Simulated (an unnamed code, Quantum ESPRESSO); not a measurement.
# Monolayer InSe: surface electronic structure, part 2 of 6

How far below the vacuum do the levels of monolayer InSe lie, and where along the normal do they sit? Spin–orbit coupling is left out of the bands unless a step names it.

From the literature, measured:
- Band energy, splitting at Gamma between upper valence band v and v1 (±3/2): 300 meV (micro-ARPES; exfoliated monolayer under graphene; 100 K; Graphene-covered monolayer; large uncertainty). “Indirect to direct gap crossover in two-dimensional InSe revealed by ARPES”, 2019, arxiv:1901.06943.

The unnamed code and Quantum ESPRESSO 7.5; DFT, LDA, plane-wave PAW, default files, scalar-relativistic (the session's first sound run).

So far, gap on the k-mesh (eV): step 3 (relaxing the atoms) 1.20.

### 4. Layer-resolved bands, DOS and potential

The main run: bands along the zone's path, the projected DOS and the planar potential.

input.yaml

```yaml
crystal:
  lattice:
    - [4.0499999998, 0.0, 0.0]
    - [-2.0249999999, 3.5074028852, 0.0]
    - [0.0, 0.0, 20.01128]
  atoms:
    - { symbol: Se, position: [0.6666666667, 0.3333333333, 0.6282471209] }
    - { symbol: In, position: [0.3333333333, 0.6666666667, 0.5679102118] }
    - { symbol: In, position: [0.3333333333, 0.6666666667, 0.4320897882] }
    - { symbol: Se, position: [0.6666666667, 0.3333333333, 0.3717528791] }
kpoints:
  mp_grid: { grid: [6, 6, 1] }
scf:
  occupations: { method: fermi_dirac, width: 0.02 }
  n_extra_bands: 8
hamiltonian:
  xc: lda
  pseudopotentials: { kind: paw }
output:
  forces: true
  write_potential: true
  volumetric_format: []
  efg: { contact_densities: true }
  dos:
    projected: true
    de: 0.05
    e_range: [-30, 12]
    method: { smearing: { sigma: 0.12, scheme: gaussian } }
  eigenstates:
    kpoints:
      - [0.33333333, 0.33333333, 0.0]
      - [0.31666667, 0.31666667, 0.0]
      - [0.3, 0.3, 0.0]
      - [0.28333333, 0.28333333, 0.0]
      - [0.26666667, 0.26666667, 0.0]
      - [0.25, 0.25, 0.0]
      # [... 40 more points ...]
      - [0.36666667, 0.26666667, 0.0]
      - [0.35, 0.3, 0.0]
    e_range: [-8.0, 6.0]
    unfold:
      supercell_matrix: [[1, 0, 0], [0, 1, 0], [0, 0, 1]]
      layers: { axis: 3, edges: [0.171865, 0.42622, 0.554367, 0.554467, 0.828134] }
```

Run with:

```console
$ dft run input.yaml --threads 8 --pin off --max-ram 14336MiB --backend cpu --events-out ev --progress --plain --runs-dir out
```

Numbers of over 12 decimals in the logs are rounded to 6 here.

Log:

```text
[...]
Crystal: 4 atoms, lattice volume = 284.260 Å³
Basis set: ecut = 420 eV, 5539 PW (Γ)
Bands: 37, of which v1, the nominal top of the filled ones, is band 29 counted from 1 (28 counted from 0)
Symmetry: 12 space group operations
[...]
k-points: 7 of 36 (time reversal used)
[...]
SCF iter   1: F=—  HF=-21682.579107 eV  |F-HF|=—  |Δ(HF+E_count)|=         —  Δρ=4.59e-3  dr2=7.13e-2  ethr=1.77e-3  ⟨swp⟩=7.9  Hψ=1243  notcnv=0
[...]
SCF iter   7: F=-21682.561623 eV  HF=-21682.561623 eV  |F-HF|=1.78e-10  |Δ(HF+E_count)|=   3.37e-8  Δρ=1.47e-6  dr2=4.25e-9  ethr=1.72e-10  ⟨swp⟩=17.3  Hψ=2215  notcnv=0
SCF 1 converged in 7 iterations: F = -21682.561623 eV  dr2 = 4.25e-9
[...]
SCF converged after 7 iterations
Free energy (F): -21682.561623 eV
[...]
Internal energy: -21682.561623 eV  (E = F + TS)
E sigma→0 (E₀):  -21682.561623 eV
Fermi energy:    -0.309891 eV
[...]
--- Forces (eV/Å), atoms counted from 1 ---
  atom   1  Se     0.00000000     0.00000000     0.08072226
  atom   2  In     0.00000000    -0.00000000     0.06892254
  atom   3  In     0.00000000    -0.00000000    -0.06892254
  atom   4  Se     0.00000000     0.00000000    -0.08072226
  max |Σ_I F_I| component: 5.55e-17 eV/Å
[...]
atom   1  Se V_zz =   -11.333460   η = 0.0000   by run symmetry: allowed
            electrostatic potential = -4701.445891 V   contact ρ = 261630.557488 e/Å³
  atom   2  In V_zz =   -11.616522   η = 0.0000   by run symmetry: allowed
            electrostatic potential = -7927.268080 V   contact ρ = 1128476.885862 e/Å³
  atom   3  In V_zz =   -11.616522   η = 0.0000   by run symmetry: allowed
            electrostatic potential = -7927.268080 V   contact ρ = 1128476.885862 e/Å³
  atom   4  Se V_zz =   -11.333460   η = 0.0000   by run symmetry: allowed
            electrostatic potential = -4701.445891 V   contact ρ = 261630.557488 e/Å³
--- Band table (eV; the first three rows and the last of 7) ---
  k-point 0: bands = [... 25 lower, -1.7216, -1.6230, -1.6230, -1.0278, 0.2745, 1.4583, 3.7096, 3.7096, ... 4 higher]
  k-point 1: bands = [... 25 lower, -2.5977, -2.0435, -1.9032, -0.9302, 1.3385, 2.1397, 3.1378, 3.9995, ... 4 higher]
  k-point 2: bands = [... 25 lower, -2.7313, -2.5773, -2.3778, -1.3653, 1.3136, 1.5151, 3.5463, 3.7110, ... 4 higher]
  k-point 6: bands = [... 25 lower, -3.9878, -2.8444, -2.3048, -2.1829, 1.5827, 2.2571, 3.1266, 4.2070, ... 4 higher]
```

Wall time 4.9 s (8 threads of Intel Xeon at 2.60GHz (Ice Lake), shared host); peak memory 1.1 GiB; 33 s of CPU time.

This step gave:

- free energy: -21682.5616 eV
- Fermi energy: -0.3099 eV
- zero of energy: valence-band maximum
- share of occupied states in no projected shell: 0.0029 of the occupied states in the window
- ionisation potential, upper face: 6.029 eV
- ionisation potential, lower face: 6.029 eV

A(k,E), total over k along the path and E. Zero: valence-band maximum.

Values in eV⁻¹, 12 rows by 16 columns, each cell a mean:
```
0.89 0.81 0.87 1.21 1.03 1.42 1.63 1.60 1.42 1.64 1.69 1.70 1.68 2.01 1.30 0.90
1.12 1.31 1.63 1.60 1.61 0.88 0.28 0.46 0.98 0.49 0.32 0.33 0.37 0.40 0.88 1.10
0.95 0.87 0.60 0.63 0.90 0.85 0.90 0.88 1.02 1.46 1.55 1.49 1.45 1.53 1.17 0.95
0.13 0.12 0.12 0.13 0.19 0.64 0.93 0.85 0.33 0.20 0.25 0.35 0.40 0.23 0.14 0.13
0.11 0.12 0.20 0.45 0.69 0.79 0.86 0.82 0.75 0.57 0.27 0.16 0.15 0.13 0.11 0.11
0.54 0.85 0.90 0.75 1.04 2.17 3.33 2.79 1.61 1.04 1.01 0.96 0.79 0.74 0.66 0.52
1.98 1.33 1.40 2.24 2.33 1.68 0.62 1.12 2.02 2.10 2.32 2.45 2.61 2.22 1.76 2.02
1.09 1.93 2.11 1.27 0.84 0.62 0.67 0.65 0.68 1.05 1.03 1.07 1.14 1.54 1.72 1.08
1.10 0.63 0.34 0.71 0.81 0.50 0.38 0.42 0.68 0.84 0.45 0.27 0.22 0.25 0.60 1.10
0.79 0.83 0.87 0.50 0.23 0.17 0.15 0.16 0.20 0.32 0.79 0.77 0.56 0.59 0.71 0.78
0.98 0.93 0.85 0.79 0.77 0.77 0.78 0.78 0.77 0.78 0.83 0.94 1.07 1.06 1.01 0.99
0.19 0.17 0.12 0.08 0.08 0.08 0.08 0.08 0.08 0.08 0.11 0.19 0.27 0.26 0.21 0.19
```
Columns: k along the path (Å⁻¹) from 0 to 2.45; rows upwards: E (eV) from -7.08 to 4.84.

A(k,E), top over k along the path and E. Zero: valence-band maximum.

Ten even steps from '0' (0.02 eV⁻¹) to '9' (2.08 eV⁻¹), each cell a mean:
```
000001221123332224443322243100
111111221121011221111223221111
111111123200000110000000000011
222333321120002221100000012222
111000012112221123333222332111
000000000121112200011222200000
000000000012221000000000000000
000000000000100000000000000000
000000011111111111000000000000
000011111224442211221000000000
111110012479997542111221111111
433222355552125545554444433344
222235644310001243344555553222
113554321000000012211122234211
334311101222222211121111112333
221000122100000012100000000122
000001210000000000210000000000
111221000000000000012110011111
211111111000000001101122222222
222111000000000000011111112222
000000000000000000000000000000
000000000000000000000000000000
```
Columns: k along the path (Å⁻¹) from 0 to 2.45; rows upwards: E (eV) from -7.08 to 4.84.

A(k,E), middle over k along the path and E. Zero: valence-band maximum.

Ten even steps from '0' (0.02 eV⁻¹) to '9' (0.94 eV⁻¹), each cell a mean:
```
211112334469997556887655796222
766655432452225532123455545667
333444457410001210000001011233
557998752110001243210000014655
665311112101111124665433576666
100000000110001100123445311011
000000000001110000000000000000
000000000000000000000000000000
000000112221111221100000000000
000134322222222222342100000000
234421001122222111013444444332
763211122210001112222344444567
443223322100000122222333333344
113554220000000001211233333211
222211101122222210123322223222
210000011100000011000000000012
000001100000000000110000000000
001111000000000000011100000000
111112344443334444321111111111
334444333445554433344433333333
110000000000000000000111111111
000000000000000000000000000000
```
Columns: k along the path (Å⁻¹) from 0 to 2.45; rows upwards: E (eV) from -7.08 to 4.84.

Peaks of A(k,E) at the labelled points: for each region the eleven nearest the zero at most, each over 6 % of that point's highest, and the highest may be left out; weight and spread sum the levels within three half widths or 0.3 eV, so near peaks share levels. Peaks of the spectral function, the first 40 of 71 rows:

```tsv
point	weight on	E (eV)	A (1/eV)	weight near the peak	rms spread of levels (eV)
K	total	-5.84	1.7	1	0
K	total	-4.96	1.73	1	0
K	total	-3.4	2.064	2	0.185
K	total	-3.08	2.085	2	0.185
K	total	-1.9	2.017	2	0.27
K	total	-1.32	3.128	3	0.287
K	total	2.52	1.779	1	0
K	total	3.18	1.837	1	0
K	total	4.06	1.774	1	0
K	top	-5.84	0.624	0.361	0
K	top	-4.96	0.796	0.466	0
K	top	-3.4	0.911	0.907	0.185
K	top	-3.08	0.959	0.907	0.185
K	top	-1.9	0.815	0.87	0.269
K	top	-1.34	1.15	1.125	0.284
K	top	2.52	0.461	0.247	0
K	top	3.18	0.667	0.378	0
K	top	4.06	0.441	0.234	0
K	middle	-5.84	0.56	0.343	0
K	middle	-4.98	0.216	0.111	0
K	middle	-3.42	0.334	0.268	0.178
K	middle	-1.9	0.509	0.384	0.257
K	middle	-1.28	1.02	0.645	0.049
K	middle	2.52	0.958	0.563	0
K	middle	3.18	0.62	0.31	0
K	middle	4.06	0.956	0.564	0
Γ	total	-5.56	1.62	1	0
Γ	total	-3.04	1.665	1	0
Γ	total	-0.74	6.19	4	0.049
Γ	total	-0.12	2.245	3	0.281
Γ	total	1.2	1.766	1	0
Γ	total	2.38	1.72	1	0
Γ	total	4.64	3.415	2	0
Γ	top	-5.56	0.372	0.226	0
Γ	top	-3.04	0.705	0.423	0
Γ	top	-0.74	2.982	1.936	0.049
Γ	top	-0.12	0.955	1.379	0.271
Γ	top	1.2	0.812	0.463	0
Γ	top	2.38	0.735	0.428	0
Γ	top	4.64	1.138	0.659	0
```

The DOS has structure finer than the step of the table below, so its rows give means over 0.5 eV, whole bins alone (the curve runs from -16.2 to 5.65 eV). Peaks (eV: height): total -13.85: 32.2, -11.65: 6.30, -1.65: 7.72, 5.05: 8.91; Se 4p -2.85: 2.61, -2.35: 3.44, -1.65: 6.33, -0.95: 2.65; In 5p -2.85: 1.70, 3.15: 1.57, 4.15: 3.34, 5.05: 4.83; Se 4s -14.25: 1.45, -11.95: 2.41, -11.65: 4.33; In 5s -5.85: 2.13, -5.55: 1.72, -4.95: 1.09, 2.95: 2.08.

Table of DOS by E, zero at the valence-band maximum; means over each step; values in states/eV/cell:

```tsv
E (eV)	total	Se 4p	In 5p	Se 4s	In 5s	In 4d
-15.0	0	0	0	0	0	0
-14.5	3.78	0.0158	0.0487	0.372	0.00783	3.33
-14.0	24.3	0.111	0.115	0.607	0.0374	23.5
-13.5	11.9	0.0336	0.0219	0.0405	0.0202	11.7
-13.0	0.145	0.00103	0.00572	0.0878	0.0251	0.0256
-12.5	1.48	0.0149	0.177	0.938	0.164	0.178
-12.0	2.97	0.0257	0.401	1.94	0.157	0.450
-11.5	3.41	0.00935	0.427	2.35	0.0561	0.569
-11.0	0.0116	0	0.00129	0.00819	8.9e-6	0.00211
-10.5	0	0	0	0	0	0
-10.0	0	0	0	0	0	0
-9.5	0	0	0	0	0	0
-9.0	0	0	0	0	0	0
-8.5	0	0	0	0	0	0
-8.0	0	0	0	0	0	0
-7.5	0	0	0	0	0	0
-7.0	0	0	0	0	0	0
-6.5	0.00121	4.4e-4	6.2e-5	8.0e-6	6.9e-4	0
-6.0	1.61	0.550	0.0736	0.0328	0.940	0.00753
-5.5	2.41	0.599	0.377	0.198	1.21	0.0117
-5.0	1.78	0.887	0.236	0.0251	0.612	0.00578
-4.5	0.762	0.384	0.0833	0.0405	0.243	0.00472
-4.0	0.653	0.324	0.0497	0.0556	0.215	0.00443
-3.5	0.674	0.363	0.0968	0.0514	0.155	0.00411
-3.0	2.53	1.45	0.808	0.0716	0.173	0.0114
-2.5	3.07	2.02	0.914	0.0360	0.0571	0.0200
-2.0	3.83	2.89	0.772	0.0407	0.0777	0.0279
-1.5	5.03	4.14	0.722	0.0497	0.0572	0.0394
-1.0	3.08	2.10	0.764	0.0181	0.145	0.0233
-0.5	1.28	0.851	0.288	0.0105	0.103	0.00801
0.0	1.28	0.935	0.197	0.00354	0.106	0.00703
0.5	0.00349	0.00267	4.5e-4	0	2.7e-4	0
1.0	0.0743	0.0226	0.0166	0.0117	0.0224	7.3e-5
1.5	0.0369	0.0112	0.00829	0.00578	0.0111	3.7e-5
2.0	1.23	0.365	0.447	0.0914	0.267	0.00366
2.5	2.93	0.982	1.06	0.152	0.577	0.0110
3.0	3.52	1.13	0.946	0.119	1.19	0.00705
3.5	0.207	0.0550	0.0890	0.00653	0.0484	6.6e-4
4.0	2.86	0.466	1.81	0.165	0.148	0.00612
4.5	2.42	0.407	1.26	0.0829	0.185	0.00401
5.0	6.07	1.06	3.47	0.138	0.342	0.00941
```

Simulated valence spectra by photon energy, shown to 13 eV, since a deeper line would dwarf them at some energies; the 100 % can be that line's tail at the edge; this run's widths, added to any smearing of the DOS itself: Gaussian 0.35 eV, Lorentzian 0.2 eV. Table of intensity by binding energy, zero at the valence-band maximum; values in % of the maximum within 13 eV:

```tsv
binding energy (eV)	21.2 eV	60 eV	1486.7 eV	8047.8 eV
-1.0	1.25	0.379	1.09	0.691
-0.5	3.40	0.609	2.59	1.73
0.0	20.7	2.32	14.7	10.3
0.5	26.3	3.07	19.1	13.5
1.0	50.0	5.65	35.1	23.5
1.5	86.8	9.06	58.4	36.5
2.0	71.1	7.65	48.7	31.4
2.5	48.7	5.45	34.6	23.5
3.0	34.5	4.14	26.7	20.7
3.5	11.9	2.07	11.0	9.99
4.0	9.49	2.01	10.1	10.3
4.5	12.2	2.41	12.8	13.2
5.0	18.9	3.30	19.9	21.5
5.5	15.9	4.51	25.9	34.9
6.0	11.9	3.37	17.8	23.2
6.5	1.60	1.34	2.91	2.95
7.0	0.656	1.31	1.73	1.26
7.5	0.417	1.47	1.59	0.930
8.0	0.303	1.71	1.67	0.854
8.5	0.235	2.04	1.88	0.895
9.0	0.190	2.50	2.24	1.03
9.5	0.158	3.16	2.81	1.31
10.0	0.134	4.18	3.77	1.87
10.5	0.116	5.98	5.68	3.21
11.0	-	11.7	13.3	10.2
11.5	-	55.0	80.8	80.0
12.0	-	58.1	82.6	79.9
12.5	-	50.0	57.7	45.4
```

Maxima picked by a test of local sharpness, so broad peaks and shoulders can be missing; peaks within 0.45 eV of a curve's cut are left out. Valence peaks, by row:

```tsv
photon energy (eV)	binding energy (eV)	height (% of the maximum within 13 eV)	main shell	its share (%)
21.2	5.73	17.95	Se 4p	93.97
21.2	4.93	19.72	Se 4p	95.05
21.2	1.68	100	Se 4p	96.65
60	13.88	1747	In 4d	99.93
60	11.68	67.3	In 4d	89.08
60	5.68	4.946	In 4d	37.15
60	1.68	10.46	Se 4p	57.02
1487	13.88	1293	In 4d	99.27
1487	11.68	100	Se 4s	52.5
1487	5.68	28.69	In 5s	44.81
1487	4.93	20.25	Se 4p	56.07
1487	1.68	67.27	Se 4p	86.99
8048	13.88	313.8	In 4d	95.59
8048	11.68	100	Se 4s	85.2
8048	5.68	38.71	In 5s	67.68
8048	4.98	21.75	In 5s	56.73
8048	2.78	23.15	Se 4p	58.81
8048	1.68	42.04	Se 4p	79.67
```

From the valence-band maximum. Table of planar mean, electrostatic potential by z:

```tsv
z (Å)	planar mean, electrostatic potential (eV)
0.0	6.03
0.5	6.03
1.0	6.03
1.5	6.03
2.0	6.03
2.5	6.03
3.0	6.03
3.5	6.03
4.0	6.03
4.5	6.02
5.0	6.00
5.5	5.90
6.0	5.47
6.5	3.50
7.0	-0.535
7.5	-2.55
8.0	-6.13
8.5	-6.67
9.0	-4.65
9.5	0.804
10.0	3.11
10.5	0.906
11.0	-4.56
11.5	-6.65
12.0	-6.19
12.5	-2.60
13.0	-0.586
13.5	3.42
14.0	5.45
14.5	5.90
15.0	6.00
15.5	6.02
16.0	6.03
16.5	6.03
17.0	6.03
17.5	6.03
18.0	6.03
18.5	6.03
19.0	6.03
19.5	6.03
```

Shapes are the site's partial DOS without matrix elements, which overweights lines from ligand s bands. Intensity against emission energy less the core level's binding energy, zero at the valence-band maximum; read off at these points; values in % of the unpolarised maximum:

```tsv
emission energy less the core level's binding energy (eV)	Se K-beta valence	Se K-beta valence, E along x	Se K-beta valence, E along y	Se K-beta valence, E along z	Se L3-N1
-16.00	1.50	1.51	1.51	1.50	3.94
-15.50	1.77	1.77	1.77	1.77	6.11
-15.00	2.15	2.16	2.16	2.14	11.3
-14.50	2.63	2.66	2.66	2.57	23.5
-14.00	3.01	3.10	3.10	2.83	28.8
-13.50	3.09	3.23	3.23	2.81	24.6
-13.00	3.02	3.16	3.16	2.72	35.2
-12.50	3.02	3.18	3.18	2.70	64.0
-12.00	3.10	3.28	3.28	2.74	94.8
-11.50	3.21	3.39	3.39	2.84	87.1
-11.00	3.38	3.56	3.56	3.01	41.1
-10.50	3.66	3.86	3.86	3.26	18.4
-10.00	4.09	4.33	4.33	3.62	10.1
-9.50	4.69	4.99	4.99	4.08	6.43
-9.00	5.49	5.90	5.90	4.68	4.51
-8.50	6.60	7.17	7.17	5.46	3.41
-8.00	8.16	8.99	8.99	6.49	2.76
-7.50	10.4	11.7	11.7	7.90	2.43
-7.00	13.8	15.8	15.8	9.90	2.41
-6.50	18.8	21.9	21.9	12.7	2.99
-6.00	25.1	29.4	29.4	16.5	4.98
-5.50	31.0	36.3	36.3	20.6	6.90
-5.00	35.7	41.2	41.2	24.7	5.27
-4.50	39.9	44.6	44.6	30.5	4.48
-4.00	45.8	48.7	48.7	40.1	4.29
-3.50	56.2	57.0	57.0	54.6	4.34
-3.00	71.0	69.7	69.7	73.6	4.45
-2.50	86.7	82.9	82.9	94.5	3.75
-2.00	98.1	90.7	90.7	113	3.42
-1.85	99.6	91.3	91.3	116	3.37
-1.75	100.0	91.1	91.1	118	3.32
-1.65	99.7	90.4	90.4	118	3.22
-1.50	98.2	88.4	88.4	118	3.01
-1.00	86.0	75.6	75.6	107	2.13
-0.50	68.5	57.5	57.5	90.4	1.50
0.00	51.1	40.5	40.5	72.3	0.991
0.50	36.4	28.1	28.1	52.8	0.665
1.00	25.6	20.0	20.0	36.7	0.504
```

The spectra weight each projected shell by its atomic cross section (Dirac–Hartree–Slater) and angular factor, for unpolarised light with the analyser at 54.7° from the beam. Broadening, on top of any smearing of the DOS itself: a Gaussian of 0.35 eV and a Lorentzian of 0.2 eV plus 0 times the binding energy (full widths), Fermi edge at 300 K. Each atom is damped by exp[−depth/(λ cos θ)], θ = 0° from the normal, λ from the universal curve. Curves are cut 10 eV under the photon energy, above any shell that the free atom's threshold puts out of reach, or at the lower edge of the window: 10.6 eV at 21.2 eV, 16.2 eV at 60 eV, 16.2 eV at 1486.7 eV and 16.2 eV at 8047.8 eV. Dipole terms alone, which is rough above 3 keV; no background, satellites or final-state effects.

How the area divides among the shells (%):

```tsv
shell	21.2 eV	60 eV	1486.7 eV	8047.8 eV
Se 4s	0.0	0.6	5.1	22.5
Se 4p	94.8	0.7	8.3	12.9
In 5s	0.1	0.2	1.5	8.5
In 5p	5.1	0.1	1.1	3.2
In 4d	0.0	98.4	83.9	53.0
```

Cross sections used, in Mb an electron:

```tsv
shell	21.2 eV	60 eV	1486.7 eV	8047.8 eV
Se 4s	-	0.091	0.0011	3.3e-5
Se 4p	2.0	0.044	6.9e-4	7.5e-6
In 5s	0.0079	0.042	5.0e-4	1.9e-5
In 5p	0.37	0.018	2.4e-4	4.9e-6
In 4d	-	3.0	0.0031	1.4e-5
```

Regions along c: top from 11.1 to 16.6 Å, middle from 8.5 to 11.1 Å. The top region's edge passes close to a layer, so the weights are only a guide.

States with weight above 0.08 nearest the zero at K of the zone, within the window kept, -6.0 to 5.0 eV (levels that the program groups as degenerate share a row):

```tsv
E (eV)	weight, total	weight, top	weight, middle
-5.85	1.00	0.36	0.34
-4.97	1.00	0.47	0.11
-3.43	1.00	0.44	0.17
-3.06	1.00	0.47	0.10
-1.91	1.00	0.41	0.25
-1.38	1.00	0.46	0.13
-1.25	1.00	0.26	0.51
2.51	1.00	0.25	0.56
3.19	1.00	0.38	0.31
4.06	1.00	0.23	0.56
```

States with weight above 0.08 nearest the zero at Γ of the zone, within the window kept, -6.0 to 5.0 eV (levels that the program groups as degenerate share a row):

```tsv
E (eV)	weight, total	weight, top	weight, middle
-5.56	1.00	0.23	0.61
-3.03	1.00	0.42	0.22
-0.79	2.00	0.96	0.13
-0.69	2.00	0.98	0.09
-0.10	1.00	0.40	0.22
1.21	1.00	0.46	0.12
2.39	1.00	0.43	0.16
4.64	2.00	0.66	0.84
```

States with weight above 0.08 nearest the zero at M of the zone, within the window kept, -6.0 to 5.0 eV (levels that the program groups as degenerate share a row):

```tsv
E (eV)	weight, total	weight, top	weight, middle
-5.12	1.00	0.47	0.11
-2.70	1.00	0.34	0.37
-1.88	1.00	0.46	0.11
-1.66	1.00	0.48	0.07
-1.63	1.00	0.46	0.15
-1.06	1.00	0.31	0.42
2.09	1.00	0.34	0.38
2.17	1.00	0.43	0.20
4.13	1.00	0.40	0.29
4.42	1.00	0.36	0.30
```

The largest force component on a free atom is 0.081 eV/Å. The relaxation held a dispersion term that this run leaves out, so the two needn't agree; the term doesn't enter the levels.

(Part 2 of 6 ends here.)

[Logs are printed without paths, hosts, clocks, repeated set-up lines and the standing remarks that a program may print on its own settings, such as how far it seeks lower states.]

[Hosts, paths, dates, database ids (printed as entryN), source tags and the programs' standing remarks are cut or masked in the printed files.]

[Maps of the electrostatic potential energy from the unnamed code leave out the sawtooth potential of an applied field or a dipole correction, so their vacuum need not be flat; work functions include it.]
